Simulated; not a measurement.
**H_O (−1) in a 72-atom cell of SnO2 (P4_2/mnm)**

One charge state (−1) of a hydrogen on a lattice site in SnO2 (P4_2/mnm), run in a cell of 72 host atoms with 1 O taken out and 1 H put in.

Calculated with an electronic-structure code; plane-wave PAW DFT, PBEsol and r2SCAN; relaxation and single points of a defect supercell at fixed charge in a uniform background.

## (1) The structure

The cell holds 72 atoms: 24 Sn, 47 O and 1 H. Its edges and angles: a = 9.537 Å, b = 9.538 Å, c = 9.634 Å, α = 90.0°, β = 90.0°, γ = 90.0°. It derives from SnO2 (space group P4_2/mnm). Nearest the centre at fractional (0.403, 0.597, 0.500): H28 at 0.00 Å, Sn25 at 2.07 Å, Sn68 at 2.07 Å, Sn62 at 2.07 Å, O47 at 2.61 Å, O69 at 2.92 Å, O63 at 2.92 Å, O33 at 2.92 Å. The cell carries charge −1.

As a file:

```xyz
72
Lattice="9.5366 0.0000 0.0000 0.0000 9.5379 0.0000 0.0000 0.0000 9.6341" Properties=species:S:1:pos:R:3 pbc="T T T"
Sn    2.3841    2.3845    1.6057
Sn    0.0000    0.0000    0.0000
O     1.4603    1.4609    0.0000
O     3.8444    0.9235    1.6057
O     0.9239    3.8454    1.6057
O     3.3080    3.3080    0.0000
Sn    2.3841    2.3845    4.8171
Sn    0.0000    0.0000    3.2114
O     1.4603    1.4609    3.2114
O     3.8444    0.9235    4.8171
O     0.9239    3.8454    4.8171
O     3.3080    3.3080    3.2114
Sn    2.3841    2.3845    8.0284
Sn    0.0000    0.0000    6.4228
O     1.4603    1.4609    6.4228
O     3.8444    0.9235    8.0284
O     0.9239    3.8454    8.0284
O     3.3080    3.3080    6.4228
Sn    2.3841    7.1534    1.6057
Sn    0.0000    4.7689    0.0000
O     1.4603    6.2299    0.0000
O     3.8444    5.6925    1.6057
O     0.9239    8.6143    1.6057
O     3.3080    8.0770    0.0000
Sn    2.3841    7.1534    4.8171
Sn    0.0000    4.7689    3.2114
O     1.4603    6.2299    3.2114
H     3.8444    5.6925    4.8171
O     0.9239    8.6143    4.8171
O     3.3080    8.0770    3.2114
Sn    2.3841    7.1534    8.0284
Sn    0.0000    4.7689    6.4228
O     1.4603    6.2299    6.4228
O     3.8444    5.6925    8.0284
O     0.9239    8.6143    8.0284
O     3.3080    8.0770    6.4228
Sn    7.1524    2.3845    1.6057
Sn    4.7683    0.0000    0.0000
O     6.2286    1.4609    0.0000
O     8.6127    0.9235    1.6057
O     5.6921    3.8454    1.6057
O     8.0763    3.3080    0.0000
Sn    7.1524    2.3845    4.8171
Sn    4.7683    0.0000    3.2114
O     6.2286    1.4609    3.2114
O     8.6127    0.9235    4.8171
O     5.6921    3.8454    4.8171
O     8.0763    3.3080    3.2114
Sn    7.1524    2.3845    8.0284
Sn    4.7683    0.0000    6.4228
O     6.2286    1.4609    6.4228
O     8.6127    0.9235    8.0284
O     5.6921    3.8454    8.0284
O     8.0763    3.3080    6.4228
Sn    7.1524    7.1534    1.6057
Sn    4.7683    4.7689    0.0000
O     6.2286    6.2299    0.0000
O     8.6127    5.6925    1.6057
O     5.6921    8.6143    1.6057
O     8.0763    8.0770    0.0000
Sn    7.1524    7.1534    4.8171
Sn    4.7683    4.7689    3.2114
O     6.2286    6.2299    3.2114
O     8.6127    5.6925    4.8171
O     5.6921    8.6143    4.8171
O     8.0763    8.0770    3.2114
Sn    7.1524    7.1534    8.0284
Sn    4.7683    4.7689    6.4228
O     6.2286    6.2299    6.4228
O     8.6127    5.6925    8.0284
O     5.6921    8.6143    8.0284
O     8.0763    8.0770    6.4228
```

Screening for the image-charge correction: ε∞ = (4.60, 4.60, 4.91), ε0 = (13.48, 13.48, 10.41), from a response run on this crystal (DFPT, PBEsol) at that run's own cell.

The cell's shortest repeat is 9.5 Å.

## (2) Geometry, PBEsol

Each atom starts 0.05 Å or so off its site in a random direction: a symmetric start keeps its symmetry, and would miss off-centre moves and Jahn–Teller distortions. Forces are taken at one point at (¼, ¼, ¼). The cell holds 1 electron more than the neutral one, with a uniform background that keeps it neutral on the whole.

Contents of qm1.relax/input.yaml:

```yaml
crystal:
  lattice:
    - [4.76829321, 0.0, 0.0]
    - [0.0, 4.76893569, 0.0]
    - [0.0, 0.0, 3.21137958]
  atoms:
    - { symbol: Sn, position: [0.5, 0.5, 0.5] }
    - { symbol: Sn, position: [0.0, 0.0, 0.0] }
    - { symbol: O, position: [0.3062512, 0.30634092, 0.0] }
    - { symbol: O, position: [0.8062512, 0.19365908, 0.5] }
    - { symbol: O, position: [0.1937488, 0.80634092, 0.5] }
    - { symbol: O, position: [0.6937488, 0.69365908, 0.0] }
  supercell: [2, 2, 3]
  defects: [{ substitution: { at: 27, symbol: H } }]
total_charge: -1
basis:
  ecutwfc: 420
  xc_grid: 2
hamiltonian:
  xc: pbesol
  pseudopotentials: { kind: paw, paw: { folder: soft_1 }, xc_functional: pbe }
kpoints:
  mp_grid: { grid: [1, 1, 1], shift: [0.25, 0.25, 0.25] }
scf:
  occupations: { method: fixed }
  max_iter: 60
output:
  forces: true
  charged_corrections: { epsilon: [4.6, 4.6, 4.91], static_epsilon: [13.48, 13.48, 10.41] }
relax:
  f_tol: 0.02
  max_steps: 80
  random_displacement: { amplitude: 0.05, seed: 1097 }
checkpoint:
  write: "../qm1.relax.run"
  compress: false
  write_wavefunctions: true
  write_every: 100000
```

Command:

```bash
dft run input.yaml --threads 4 --pin off --max-ram 15073MiB --backend cpu --events-out ev --progress --plain --runs-dir out
```

Numbers of over 12 decimals in the logs are rounded to 6 here.

What it wrote:

```text
[... repeated set-up lines and file paths are left out, and long positions are rounded to six places ...]
Engine: dft, aarch64-unknown-linux-gnu
Pseudopotentials: kind: paw
Pseudopotential: Sn, paw, valence charge 14, recommended cutoff 420 eV (normal), soft_1/Sn.paw
Pseudopotential: O, paw, valence charge 6, recommended cutoff 420 eV (normal), soft_1/O.paw
Pseudopotential: H, paw, valence charge 1, recommended cutoff 420 eV (normal), soft_1/H.paw
Functional definition: PBEsol
  exchange = pbesol_x
  correlation = pbesol_c
Crystal: 72 atoms, lattice volume = 876.309 Å³
Basis set: ecut = 420 eV, 17113 PW (Γ), exchange–correlation on 128×128×144 points (8 copies of the dense FFT grid, shifted against one another)
Bands: 382, of which v1, the nominal top of the filled ones, is band 310 counted from 1 (309 counted from 0)
Symmetry: 1 space group operations
k-points: 1
Non-local potential: Sn, projectors of the file, l = 0: 2, l = 1: 2, l = 2: 2, l = 3: 1
Non-local potential: O, projectors of the file, l = 0: 2, l = 1: 2, l = 2: 1
Non-local potential: H, projectors of the file, l = 0: 2, l = 1: 1
PAW form: soft (Blöchl's): semilocal exchange-correlation on the pseudo side does not see the compensation charge
PAW frozen core: Sn, regenerated for the run's functional, and the local potential with it (the file was generated under x = pbe(κ = 0.804, μ = 0.219515), c = pbe(β = 0.066725))
PAW frozen core: O, regenerated for the run's functional, and the local potential with it (the file was generated under x = pbe(κ = 0.804, μ = 0.219515), c = pbe(β = 0.066725))
PAW one-centre angular grid: Sn, 590 points (default); XC on 64 Gauss nodes
PAW one-centre angular grid: O, 110 points (default); XC on 64 Gauss nodes
PAW one-centre angular grid: H, 110 points (default); XC on 64 Gauss nodes
Initial density: superposition of atomic densities (chi_scale 0.1, normalization cell, long waves kept (reshape's long-wave potential 0.31 eV rms))
Initial wavefunctions: pseudopotential atomic-orbital guess
Functional: x = pbesol(κ = 0.804, μ = 0.123457), c = pbesol(β = 0.046)
SCF iter   1: F=—  HF=-169165.083052 eV  |F-HF|=—  |Δ(HF+E_count)|=         —  Δρ=6.54e-2  dr2=2.86e1  ethr=3.10e-3  ⟨swp⟩=4.0  Hψ=1227  notcnv=0  defer=70
preconditioner: auto → Resta (q_TF=auto, 2.575 Å⁻¹)  ε∞=3.5  [insulator: Δε(μ)=0.129 eV  Ē_g=19.731 eV  n_scr=250 (ndim 8)  ℏωp=31.2 eV  f_vac=0.000  ε∞_Penn≈3.5]
SCF iter   2: F=—  HF=-169159.965172 eV  |F-HF|=—  |Δ(HF+E_count)|=    5.12e0  Δρ=3.35e-2  dr2=5.26e0  ethr=3.10e-3  ⟨swp⟩=3.0  Hψ=727  notcnv=0  defer=70
SCF iter   3: F=—  HF=-169159.319081 eV  |F-HF|=—  |Δ(HF+E_count)|=   6.46e-1  Δρ=1.02e-2  dr2=8.71e-1  ethr=8.48e-4  ⟨swp⟩=2.0  Hψ=461  notcnv=0  defer=70
SCF iter   4: F=—  HF=-169159.238970 eV  |F-HF|=—  |Δ(HF+E_count)|=   8.01e-2  Δρ=3.19e-3  dr2=7.00e-2  ethr=1.41e-4  ⟨swp⟩=2.0  Hψ=500  notcnv=0  defer=70
SCF iter   5: F=—  HF=-169159.247894 eV  |F-HF|=—  |Δ(HF+E_count)|=   8.92e-3  Δρ=1.47e-3  dr2=1.50e-2  ethr=1.13e-5  ⟨swp⟩=3.0  Hψ=508  notcnv=0  defer=70
SCF iter   6: F=—  HF=-169159.250711 eV  |F-HF|=—  |Δ(HF+E_count)|=   2.82e-3  Δρ=4.65e-4  dr2=1.61e-3  ethr=2.42e-6  ⟨swp⟩=2.0  Hψ=461  notcnv=0  defer=70
SCF iter   7: F=—  HF=-169159.252725 eV  |F-HF|=—  |Δ(HF+E_count)|=   2.01e-3  Δρ=1.85e-4  dr2=2.63e-4  ethr=2.59e-7  ⟨swp⟩=2.0  Hψ=659  notcnv=0  defer=66
SCF iter   8: F=—  HF=-169159.252771 eV  |F-HF|=—  |Δ(HF+E_count)|=   4.61e-5  Δρ=7.54e-5  dr2=4.57e-5  ethr=4.25e-8  ⟨swp⟩=2.0  Hψ=503  notcnv=0  defer=66
SCF iter   9: F=-169159.252776 eV  HF=-169159.252775 eV  |F-HF|=1.18e-6  |Δ(HF+E_count)|=   3.84e-6  Δρ=2.33e-5  dr2=4.42e-6  ethr=1.61e-9  ⟨swp⟩=4.0  Hψ=1165  notcnv=0
SCF 1 converged in 9 iterations: F = -169159.252776 eV  dr2 = 4.42e-6
  greatest PAW one-centre occupation: 0.997 electrons in one spin orbital (limit 2), on the Sn atom at site 43 (counted from 0), in its partial waves of l = 2
relax step   1: F+E_penalty+E_count = -169159.25277584 eV  Δ(F+E_penalty+E_count) = +0.000e0 eV  max|allowed force component| = 2.001e0 eV/Å  Δτ_max = 0.0000 Å  (9 SCF iters, dr2 threshold 1.00e-5 eV, accepted)
[... the SCF cycles and remarks between the steps are left out from here to the last step ...]
relax step   2: F+E_penalty+E_count = -169160.59825346 eV  Δ(F+E_penalty+E_count) = -1.345e0 eV  max|allowed force component| = 6.387e-1 eV/Å  Δτ_max = 0.1082 Å  (7 SCF iters, dr2 threshold 1.00e-4 eV, accepted)
relax step   3: F+E_penalty+E_count = -169160.78563266 eV  Δ(F+E_penalty+E_count) = -1.874e-1 eV  max|allowed force component| = 2.567e-1 eV/Å  Δτ_max = 0.1066 Å  (6 SCF iters, dr2 threshold 2.55e-5 eV, accepted)
relax step   4: F+E_penalty+E_count = -169160.83380043 eV  Δ(F+E_penalty+E_count) = -4.817e-2 eV  max|allowed force component| = 1.235e-1 eV/Å  Δτ_max = 0.1298 Å  (7 SCF iters, dr2 threshold 6.71e-6 eV, accepted)
relax step   5: F+E_penalty+E_count = -169160.84220710 eV  Δ(F+E_penalty+E_count) = -8.407e-3 eV  max|allowed force component| = 3.178e-2 eV/Å  Δτ_max = 0.0464 Å  (6 SCF iters, dr2 threshold 2.46e-6 eV, accepted)
SCF iter   1: F=—  HF=-169160.842489 eV  |F-HF|=—  |Δ(HF+E_count)|=         —  Δρ=6.93e-4  dr2=2.81e-3  ethr=3.81e-6  ⟨swp⟩=5.0  Hψ=735  notcnv=0  defer=70
SCF iter   2: F=—  HF=-169160.841879 eV  |F-HF|=—  |Δ(HF+E_count)|=   6.09e-4  Δρ=3.46e-4  dr2=6.54e-4  ethr=4.53e-7  ⟨swp⟩=2.0  Hψ=726  notcnv=0  defer=70
SCF iter   3: F=—  HF=-169160.841779 eV  |F-HF|=—  |Δ(HF+E_count)|=   1.00e-4  Δρ=1.31e-4  dr2=1.27e-4  ethr=1.05e-7  ⟨swp⟩=2.0  Hψ=628  notcnv=0  defer=66
SCF iter   4: F=—  HF=-169160.841736 eV  |F-HF|=—  |Δ(HF+E_count)|=   4.36e-5  Δρ=4.02e-5  dr2=1.32e-5  ethr=2.04e-8  ⟨swp⟩=2.0  Hψ=626  notcnv=0  defer=66
SCF iter   5: F=—  HF=-169160.842825 eV  |F-HF|=—  |Δ(HF+E_count)|=   1.09e-3  Δρ=1.23e-5  dr2=1.28e-6  ethr=2.13e-9  ⟨swp⟩=2.0  Hψ=626  notcnv=0  defer=66
SCF iter   6: F=—  HF=-169160.842825 eV  |F-HF|=—  |Δ(HF+E_count)|=   6.64e-8  Δρ=5.92e-6  dr2=2.66e-7  ethr=2.07e-10  ⟨swp⟩=2.0  Hψ=500  notcnv=0  defer=66
SCF iter   7: F=-169160.842825 eV  HF=-169160.842825 eV  |F-HF|=1.02e-8  |Δ(HF+E_count)|=   1.65e-8  Δρ=1.63e-6  dr2=2.32e-8  ethr=1.61e-11  ⟨swp⟩=4.0  Hψ=1149  notcnv=0
SCF 6 converged in 7 iterations: F = -169160.842825 eV  dr2 = 2.32e-8
relax step   6: F+E_penalty+E_count = -169160.84282535 eV  Δ(F+E_penalty+E_count) = -6.182e-4 eV  max|allowed force component| = 1.698e-2 eV/Å  Δτ_max = 0.0153 Å  (7 SCF iters, accepted)
NSCF: frozen V_eff on 1 k-points
the band table was solved once a step of the walk had ended and its energy, with any forces and stress, was formed, with the checks that follow a solve (1673 applications of the Hamiltonian). They found nothing against the state; [...]
SCF converged after 7 iterations
Free energy (F): -169160.842825 eV
Harris-Foulkes:  -169160.842825 eV  (|F-HF|=1.02e-8)
Internal energy: -169160.842825 eV  (E = F + TS)
E sigma→0 (E₀):  -169160.842825 eV
Fermi energy:    11.210069 eV
--- Per-component energies (eV) ---
  E_band       = -1620.352323
  E_kinetic    = 12052.784016
  E_local      = -38501.540725  (includes V_loc(G=0)·N_el)
  E_nonlocal   = 6023.303294
  E_hartree    = 17476.995268
  E_xc         = -6318.931148
  E_vxc        = -6207.430357  (∫ρ·V_xc dr)
  E_paw        = -110587.310792  (= ΣΔE_a)
  E_vpaw       = -9941.502894  (= ΣTr[D̂ρ^β])
  E_aug_tail   = 0.044934  (compensation charges beyond the density's cutoff)
  E_ewald      = -49314.682353
  E_core_change = 8.494681  (= ΣΔE_core)
  E_smearing   = -0.000000  (= −TS)
  E_closure    = -0.000000  (closes the sum)
  E_deformation_potential = -17.442120  (in the stress; not in F)
  Σ components = -169160.842825   (vs F -169160.842825, Δ=0.00e0)
--- Forces (eV/Å), atoms counted from 1 ---
  atom   1  Sn     0.00881860     0.00351785     0.00138282
  atom   2  Sn    -0.00192694     0.00484743     0.00289357
  [... 15 atoms left out ...]
  atom  18  O     -0.01229520    -0.00730583     0.01119519
  [... 6 atoms left out ...]
  atom  25  Sn     0.00837100    -0.00287727     0.00326709
  [... 1 atom left out ...]
  atom  27  O     -0.00679311     0.00017486     0.00671047
  atom  28  H     -0.00503008     0.00172683    -0.00120763
  [... 4 atoms left out ...]
  atom  33  O     -0.00930715     0.00044772    -0.01141367
  [... 13 atoms left out ...]
  atom  47  O     -0.00628104     0.00717837     0.00197000
  [... 14 atoms left out ...]
  atom  62  Sn    -0.00009679     0.00551814    -0.00045650
  atom  63  O      0.01007890     0.00814781    -0.00662204
  [... 4 atoms left out ...]
  atom  68  Sn    -0.00193165    -0.00326996    -0.00721569
  atom  69  O      0.00025094     0.00478886     0.00083250
  [... 3 atoms left out ...]
  max |Σ_I F_I| component: 5.06e-5 eV/Å
--- Charged-cell corrections in eV (Makov–Payne, q = -1.000 e, ε = [13.480, 13.480, 10.410]) ---
  F (periodic)     = -169160.842825  (uncorrected; the corrections below are reported, never added to it)
  E_corr1          = +0.171457  (monopole, q²α_M/2ε̄L, of the cell on which ε is isotropic)
  F Makov-Payne    = -169160.671369  (F + E_corr1; no measured alignment; for a localised charge, not one spread in a band: unchecked)
  no potential alignment in this run, which stands beside a crystal: run the host's input off dft write-host-input, and read the two finished runs by dft place-levels (neither reads a slab, a wire or a sheet, whose cell leaves a vacuum)
--- Band table (eV) ---
  k-point 0: bands = ["-11.9263", "-11.8609", "-11.8515", "-11.7906", [... 374 left out ...] "19.7810", "19.7971", "19.8964", "19.9338"]
--- Relaxed structure (6 steps of the walk, 6 accepted, 0 SCFs on fresh bases) ---
  F+E_penalty+E_count = -169160.84282535 eV   max|allowed force component| = 1.698e-2 eV/Å
  atoms:
    - { symbol: Sn, position: [0.249521, 0.250143, 0.166737] }
    - { symbol: Sn, position: [0.002074, -0.002555, 0.000169] }
    [... 15 atoms left out ...]
    - { symbol: O, position: [0.346850, 0.349751, 0.664842] }
    [... 6 atoms left out ...]
    - { symbol: Sn, position: [0.243302, 0.756231, 0.500147] }
    [... 1 atom left out ...]
    - { symbol: O, position: [0.158862, 0.647978, 0.336667] }
    - { symbol: H, position: [0.405602, 0.594222, 0.500512] }
    [... 4 atoms left out ...]
    - { symbol: O, position: [0.158229, 0.648568, 0.663346] }
    [... 13 atoms left out ...]
    - { symbol: O, position: [0.594412, 0.405115, 0.500100] }
    [... 14 atoms left out ...]
    - { symbol: Sn, position: [0.503458, 0.496347, 0.329784] }
    - { symbol: O, position: [0.649680, 0.652757, 0.335494] }
    [... 4 atoms left out ...]
    - { symbol: Sn, position: [0.503058, 0.496246, 0.670335] }
    - { symbol: O, position: [0.648010, 0.653991, 0.664282] }
    [... 3 atoms left out ...]
```

Elapsed: 1.9 min, on 4 threads of Arm Neoverse V1, shared host; peak memory 2.1 GiB.

Relaxation path:

| step | energy less that of the first step (eV) | largest force component (eV/Å) |
| --- | --- | --- |
| 1 | 0.0000 | 2.0008 |
| 2 | -1.3455 | 0.6387 |
| 3 | -1.5329 | 0.2567 |
| 4 | -1.5810 | 0.1235 |
| 5 | -1.5894 | 0.0318 |
| 6 | -1.5900 | 0.0170 |

The atoms that moved most (Å, from the sites as typed, ahead of the random displacement, the mean shift of all atoms taken out):

```csv
atom,dx,dy,dz,length
Sn25,-0.064,0.064,0.000,0.091
O27,0.054,-0.045,0.031,0.077
O36,0.043,-0.053,-0.031,0.075
O33,0.048,-0.039,-0.033,0.071
O30,0.038,-0.047,0.033,0.069
O12,-0.014,0.052,0.026,0.059
Sn62,0.033,-0.030,-0.036,0.057
O69,-0.049,0.012,-0.024,0.056
```

The largest force component ends at 0.0170 eV/Å, within the tolerance of 0.02 eV/Å. The energy fell by 1.59 eV, counted from the randomly displaced start.

Neighbours of H28 at the end:

```csv
atom,distance (Å)
Sn68,2.101
Sn62,2.109
Sn25,2.187
O47,2.549
O69,2.856
O12,2.861
O63,2.874
O18,2.874
O36,2.876
O27,2.879
O33,2.880
O30,2.884
```

(Continued in part 2 of 2.)

[Logs are printed without paths, hosts, clocks, repeated set-up lines and the standing remarks that a program may print on its own settings, such as how far it seeks lower states.]

[Hosts, paths, dates, database ids (printed as entryN), source tags and the programs' standing remarks are cut or masked in the printed files.]

[A defect's name tells the site on which it was built; relaxed atoms can leave that site.]

[For some hosts the program warned that the k-mesh of the response run may be too coarse for force constants and the static dielectric constant; such warnings are not shown here.]
